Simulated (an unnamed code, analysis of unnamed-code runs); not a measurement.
**AlH3 (R-3c):Al_H (+1), core-level shifts**

The cell holds 64 atoms: 17 Al and 47 H. Its edges and angles: a = 9.361 Å, b = 9.361 Å, c = 9.361 Å, α = 56.5°, β = 56.5°, γ = 56.5°. It derives from AlH3 (space group R-3c). Nearest the centre at fractional (0.375, 0.561, 0.689): Al28 at 1.55 Å, Al25 at 1.62 Å, Al58 at 1.75 Å, H29 at 2.34 Å, H23 at 2.37 Å, H13 at 2.37 Å, H27 at 2.39 Å, H43 at 2.42 Å. The cell carries charge +2.

* method: plane-wave PAW DFT, r2SCAN; single point of a charged defect supercell with a full core hole on one atom; PAW set soft_1 (and 1 further level or step)
* program: the unnamed code and analysis of the unnamed code runs 0.2.0
* settings of one run: cutoff 500 eV, 1×1×1 k-mesh, smearing width 0.01 eV, host energy dense -147.132 eV/atom, host miss at planned k 0.0239493 eV/atom, planned k 1x1x1 Gamma-centred, hole atom 17, distance 3.377 Å, PAW set soft 1, cell from the host's, relaxed in a run of its own
* cost: 6 runs, 96 s in all on 4 threads of Arm Neoverse V1, shared host (the runs of this entry)
* notes: The cell carries charge +2 in a uniform background. The run is spin-polarised, with a total moment of 1.00 μB a cell (absolute 1.28). One k-point samples the zone, so gaps and level spacings can miss the band edges. The program’s warnings: locked moment state unchecked and stability check not made. Limits: sampling at the zone centre alone can move energies of charged and open-shell states by tenths of an eV or more in cells of this size; the images are only 8.9 Å apart; r2SCAN makes the gap too small and tends to spread out bound carriers.
* shift of Al 2p on Al25, 1.6 Å from the centre: -0.33 eV
* shift of Al 2p on Al58, 1.7 Å from the centre: -0.22 eV
* shift of Al 2p on Al28, 1.5 Å from the centre: +0.21 eV
* shift of Al 2p on Al41, 3.2 Å from the centre: -0.05 eV

The largest shift is -0.33 eV, on Al25: the images of the charged defect can move it by tenths of an eV, so its size isn't settled. Total-energy differences hold the final-state screening. The far atom is only some ångströms off, so it stands for the bulk roughly; holes see their images.

[Hosts, paths, dates, database ids (printed as entryN), source tags and the programs' standing remarks are cut or masked in the printed files.]
